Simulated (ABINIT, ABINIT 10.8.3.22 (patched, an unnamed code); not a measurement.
# How the form of the self-energy moves the gap of BeS (F-43m)

Aim: compare treatments of exchange, screening and correlation for the gap of BeS (F-43m).

Calculated with ABINIT 10.8.3.22 (patched build); PBE and many-body steps on it, plane waves.

Report form: the programs' logs are mostly left out.

The database entry behind the starting cell differs from later determinations by our own check (0.1 to 0.3 % short, probably kX units), so it need not match the best structure at ambient conditions.

## 1. Starting point

The structure is cubic, space group F-43m (No. 216). The conventional cell has a = 4.850 Å, b = 4.850 Å, c = 4.850 Å, α = 90.00°, β = 90.00°, γ = 90.00°. Nearest to Be lie 4 S at 2.10 Å. S has 4 Be at 2.10 Å nearest. Farther neighbours and most contacts between anions are not listed.

The cell and positions come from the Crystallography Open Database and are kept as given unless a step says otherwise.

## 2. Empty states on the mesh, 4×4×4 mesh, 98 bands

This step: ABINIT 10.8.3.22 (patched build); DFT, PBE, plane waves, norm-conserving pseudopotentials.

The sums over transitions need many empty states on a uniform mesh; this step solves for them.

run.abi

```
acell 3*1.0 Angstrom
rprim 
  0.000000000000 2.425000000000 2.425000000000
  2.425000000000 -0.000000000000 2.425000000000
  2.425000000000 2.425000000000 -0.000000000000
ntypat 2
znucl 4 16
natom 2
typat 1 2
xred 
  0.000000000000 0.000000000000 0.000000000000
  0.250000000000 0.250000000000 0.250000000000
pp_dirpath "pseudos"
pseudos "Be.upf, S.upf"
ecut 38
ngkpt 4 4 4
nshiftk 1
shiftk 0 0 0
kptopt 1
chksymbreak 0
iscf -2
irdden 1
istwfk *1
nband 98
nbdbuf 8
tolwfr 1e-09
nstep 60
prtvol 0
indata_prefix "in"
outdata_prefix "out"
tmpdata_prefix "tmp"
```

On the command line:

```console
> abinit run.abi > log
```

Run time: 55 s. Hardware: 1 MPI rank of Arm Neoverse N1, shared host; peak memory 0.08 GiB.

Numbers from this step:

- gap: 3.114 eV
- k of the valence top: 0, 0, 0
- k of the conduction bottom: 0.5, 0.5, 0
- least direct gap: 5.664 eV
- k points computed: 8
- lowest point of the top converged band, above the valence top: 105.8294 eV

On this mesh the gap is 3.114 eV.

The density comes from a self-consistent run that is not shown.

## 3. Screening, 4×4×4 mesh, 39 bands, screening to 141.5 eV

The RPA dielectric matrix is built and inverted for each q.

This step: RPA screening on PBE, plane waves, norm-conserving pseudopotentials.

run.abi, as its differences from that of step 2:

```diff
@@ -20,10 +20,11 @@
 chksymbreak 0
-iscf -2
-irdden 1
 istwfk *1
-nband 98
-nbdbuf 8
-tolwfr 1e-09
-nstep 60
-prtvol 0
+occopt 1
+irdwfk 1
+optdriver 3
+nband 39
+ecuteps 5.2
+inclvkb 2
+awtr 1
+symchi 1
 indata_prefix "in"
```

On the command line:

```console
> abinit run.abi > log
```

Elapsed: 16 s, on 1 MPI rank; peak memory 0.15 GiB.

This step gave:

| Item | Value |
| --- | --- |
| ε∞ with local fields, on this mesh, along the program's q direction | 5.731 |
| the same without local fields | 6.634 |
| plasma frequency | 21.99 eV |
| plane waves in the screening matrix | 113 |

Local fields lower ε∞ by 14 %. On a Γ-centred mesh this coarse the value itself is usually too large, while a short band sum pulls it down.

## 4. G0W0, Godby-Needs plasmon pole

The self-energy is evaluated for the states that the input lists, and the levels follow from it, in one-shot runs by the linearised quasiparticle equation.

This step: G0W0 on PBE, plane waves, norm-conserving pseudopotentials.

run.abi, as its differences from that of step 3:

```diff
@@ -23,8 +23,17 @@
 irdwfk 1
-optdriver 3
+optdriver 4
 nband 39
+gwcalctyp 0
+ecutsigx 38
+symsigma 1
+nkptgw 2
+kptgw 
+  0.0000000000 0.0000000000 0.0000000000
+  0.5000000000 0.5000000000 0.0000000000
+bdgw 
+  3 8
+  4 7
 ecuteps 5.2
-inclvkb 2
-awtr 1
-symchi 1
+irdscr 1
+ppmodel 1
 indata_prefix "in"
```

On the command line:

```console
> abinit run.abi > log
```

The job ended after 7.8 s (1 MPI rank; peak memory 0.15 GiB).

Numbers from this step:

```
G0W0 gap on the points computed              : 4.42 eV
starting gap on the mesh                     : 3.114 eV
k of the valence top                         : 0, 0, 0
k of the conduction bottom                   : 0.5, 0.5, 0
Z at the valence top                         : 0.796
Z at the conduction bottom                   : 0.826
least direct G0W0 gap on the computed points : 7.240 eV
```

The gap on the mesh goes from 3.11 eV to 4.42 eV, a correction of +1.31 eV.

## 5. G0W0, Hybertsen-Louie plasmon pole

run.abi, as its differences from that of step 4:

```diff
@@ -37,3 +37,3 @@
 irdscr 1
-ppmodel 1
+ppmodel 2
 indata_prefix "in"
```

On the command line:

```console
> abinit run.abi > log
```

It took 8.6 s on 1 MPI rank; peak memory 0.15 GiB.

This step gave:

* G0W0 gap on the points computed: 4.486 eV
* starting gap on the mesh: 3.114 eV
* k of the valence top: 0, 0, 0
* k of the conduction bottom: 0.5, 0.5, 0
* Z at the valence top: 0.83
* Z at the conduction bottom: 0.852
* least direct G0W0 gap on the computed points: 7.388 eV

Against G0W0 in ABINIT (4×4×4 mesh, 39 bands, screening to 141.5 eV, Godby-Needs plasmon pole), the gap moves by +0.066 eV.

## 6. G0W0, Engel-Farid plasmon pole

run.abi, as its differences from that of step 5:

```diff
@@ -37,3 +37,3 @@
 irdscr 1
-ppmodel 2
+ppmodel 4
 indata_prefix "in"
```

On the command line:

```console
> abinit run.abi > log
```

Wall time 5 s (1 MPI rank); peak memory 0.15 GiB.

This step gave:

```yaml
g0w0_gap_on_the_points_computed: 4.491 eV
starting_gap_on_the_mesh: 3.114 eV
k_of_the_valence_top: 0, 0, 0
k_of_the_conduction_bottom: 0.5, 0.5, 0
least_direct_g0w0_gap_on_the_computed_points: 7.338 eV
```

Against G0W0 in ABINIT (4×4×4 mesh, 39 bands, screening to 141.5 eV, Godby-Needs plasmon pole), the gap moves by +0.071 eV.

## 7. One-shot COHSEX

This step: one-shot COHSEX on PBE, plane waves, norm-conserving pseudopotentials.

run.abi, as its differences from that of step 6:

```diff
@@ -25,3 +25,3 @@
 nband 39
-gwcalctyp 0
+gwcalctyp 7
 ecutsigx 38
@@ -37,3 +37,2 @@
 irdscr 1
-ppmodel 4
 indata_prefix "in"
```

On the command line:

```console
> abinit run.abi > log
```

It took 3.2 s on 1 MPI rank; peak memory 0.12 GiB.

Numbers from this step:

- quasiparticle gap on the points computed: 5.357 eV
- starting gap on the mesh: 3.114 eV
- k of the valence top: 0, 0, 0
- k of the conduction bottom: 0.5, 0.5, 0
- least direct quasiparticle gap on the computed points: 8.188 eV

Against G0W0 in ABINIT (4×4×4 mesh, 39 bands, screening to 141.5 eV, Godby-Needs plasmon pole), the gap moves by +0.937 eV.

## 8. One-shot Hartree-Fock

This step: one-shot Hartree-Fock on PBE, plane waves, norm-conserving pseudopotentials.

run.abi, as its differences from that of step 7:

```diff
@@ -24,4 +24,4 @@
 optdriver 4
-nband 39
-gwcalctyp 7
+nband 9
+gwcalctyp 5
 ecutsigx 38
@@ -35,4 +35,4 @@
   4 7
-ecuteps 5.2
-irdscr 1
+ixc_sigma 40
+fftgw 31
 indata_prefix "in"
```

On the command line:

```console
> abinit run.abi > log
```

Elapsed: 2.9 s, on 1 MPI rank; peak memory 0.11 GiB.

Numbers from this step:

* quasiparticle gap on the points computed: 10.39 eV
* starting gap on the mesh: 3.114 eV
* k of the valence top: 0, 0, 0
* k of the conduction bottom: 0.5, 0.5, 0
* least direct quasiparticle gap on the computed points: 13.90 eV

Against G0W0 in ABINIT (4×4×4 mesh, 39 bands, screening to 141.5 eV, Godby-Needs plasmon pole), the gap moves by +5.970 eV.

## 9. Screening, 4×4×4 mesh, 39 bands, screening to 141.5 eV

This step: RPA screening on PBE, plane waves, norm-conserving pseudopotentials.

run.abi, as its differences from that of step 8:

```diff
@@ -23,16 +23,14 @@
 irdwfk 1
-optdriver 4
-nband 9
-gwcalctyp 5
-ecutsigx 38
-symsigma 1
-nkptgw 2
-kptgw 
-  0.0000000000 0.0000000000 0.0000000000
-  0.5000000000 0.5000000000 0.0000000000
-bdgw 
-  3 8
-  4 7
-ixc_sigma 40
-fftgw 31
+optdriver 3
+nband 39
+ecuteps 5.2
+inclvkb 2
+awtr 1
+symchi 1
+gwcalctyp 2
+nfreqre 16
+freqremax 40 eV
+nfreqim 8
+spmeth 1
+nomegasf 120
 indata_prefix "in"
```

On the command line:

```console
> abinit run.abi > log
```

It took 22 s on 1 MPI rank; peak memory 0.18 GiB.

Numbers from this step:

| Item | Value |
| --- | --- |
| ε∞ with local fields, on this mesh, along the program's q direction | 5.779 |
| the same without local fields | 6.695 |
| plasma frequency | 21.99 eV |
| plane waves in the screening matrix | 113 |

## 10. G0W0, contour deformation

This step: G0W0 on PBE, plane waves, norm-conserving pseudopotentials.

run.abi, as its differences from that of step 9:

```diff
@@ -23,14 +23,16 @@
 irdwfk 1
-optdriver 3
+optdriver 4
 nband 39
+gwcalctyp 2
+ecutsigx 38
+symsigma 1
+nkptgw 2
+kptgw 
+  0.0000000000 0.0000000000 0.0000000000
+  0.5000000000 0.5000000000 0.0000000000
+bdgw 
+  3 8
+  4 7
 ecuteps 5.2
-inclvkb 2
-awtr 1
-symchi 1
-gwcalctyp 2
-nfreqre 16
-freqremax 40 eV
-nfreqim 8
-spmeth 1
-nomegasf 120
+irdscr 1
 indata_prefix "in"
```

On the command line:

```console
> abinit run.abi > log
```

It took 6.3 s on 1 MPI rank; peak memory 0.19 GiB.

This step gave:

| Property | Result |
| --- | --- |
| G0W0 gap on the points computed | 4.440 eV |
| starting gap on the mesh | 3.114 eV |
| k of the valence top | 0, 0, 0 |
| k of the conduction bottom | 0.5, 0.5, 0 |
| least direct G0W0 gap on the computed points | 7.230 eV |

Against G0W0 in ABINIT (4×4×4 mesh, 39 bands, screening to 141.5 eV, Godby-Needs plasmon pole), the gap moves by +0.020 eV.

## 11. The runs together

Times are wall times on 1 MPI rank of Arm Neoverse N1, shared host, good to a factor of about two. A run's time includes the screening step that it read.

```
                               run   mesh  bands  screening cutoff (eV)  DFT gap (eV)  gap on the mesh (eV)  direct (eV)  ε∞ used   time
    G0W0, Godby-Needs plasmon pole  4×4×4     39                  141.5         3.114                 4.420        7.240     5.73   24 s
G0W0, Hybertsen-Louie plasmon pole  4×4×4     39                  141.5         3.114                 4.486        7.388     5.73   25 s
    G0W0, Engel-Farid plasmon pole  4×4×4     39                  141.5         3.114                 4.491        7.338     5.73   21 s
                   one-shot COHSEX  4×4×4     39                  141.5         3.114                 5.357        8.188     5.73   20 s
             one-shot Hartree-Fock  4×4×4      -                      -         3.114                10.390       13.896        -  2.9 s
         G0W0, contour deformation  4×4×4     39                  141.5         3.114                 4.440        7.230     5.78   29 s
```

## 12. Summary of results

* G0W0, Godby-Needs plasmon pole: 4.420 eV
* G0W0, Hybertsen-Louie plasmon pole: 4.486 eV
* G0W0, Engel-Farid plasmon pole: 4.491 eV
* one-shot COHSEX: 5.357 eV
* one-shot Hartree-Fock: 10.390 eV
* G0W0, contour deformation: 4.440 eV
* known limits: not at the basis limit; coarse k mesh

G0W0, Hybertsen-Louie plasmon pole: +0.066 eV against G0W0, Godby-Needs plasmon pole. G0W0, Engel-Farid plasmon pole: +0.071 eV against G0W0, Godby-Needs plasmon pole. One-shot COHSEX: +0.937 eV against G0W0, Godby-Needs plasmon pole. One-shot Hartree-Fock: +5.970 eV against G0W0, Godby-Needs plasmon pole. G0W0, contour deformation: +0.020 eV against G0W0, Godby-Needs plasmon pole. Bare exchange alone opens the gap to 10.39 eV; against G0W0, correlation takes back 5.97 eV. Static COHSEX lies above G0W0: it lacks the factor Z and overstates the Coulomb hole of the filled states. Bands and cutoff are finite, so the gap is not at the basis limit. The miss can reach some tenths of an eV and take either sign; the mesh is an error of its own. In the G0W0 runs levels were corrected at 2 k points alone, so a gap called «on the mesh» is the least over those, and an edge elsewhere would be missed. The 4×4×4 mesh is coarse for this cell, which bears on the long-range parts of exchange and screening.

[Paths, hosts, dates, memory and timing lines, banners, echoed tables and standing remarks are left out of the program output.]

[Logs are printed without paths, hosts, clocks, repeated set-up lines and the standing remarks that a program may print on its own settings, such as how far it seeks lower states.]

[Runs of the session that timed out or met a known fault of the program may be left out.]

[Hosts, paths, dates, database ids (printed as entryN), source tags and the programs' standing remarks are cut or masked in the printed files.]

[G0W0 gaps are taken among the corrected bands and points alone; a level outside them can change the order at an edge.]

[Where the unnamed code stands beside ABINIT at settings called matched, ABINIT's density can come from a denser mesh and the files from another edition; pairs whose starting gaps differed by over 0.03 eV were left out, so agreement reads better than it is.]
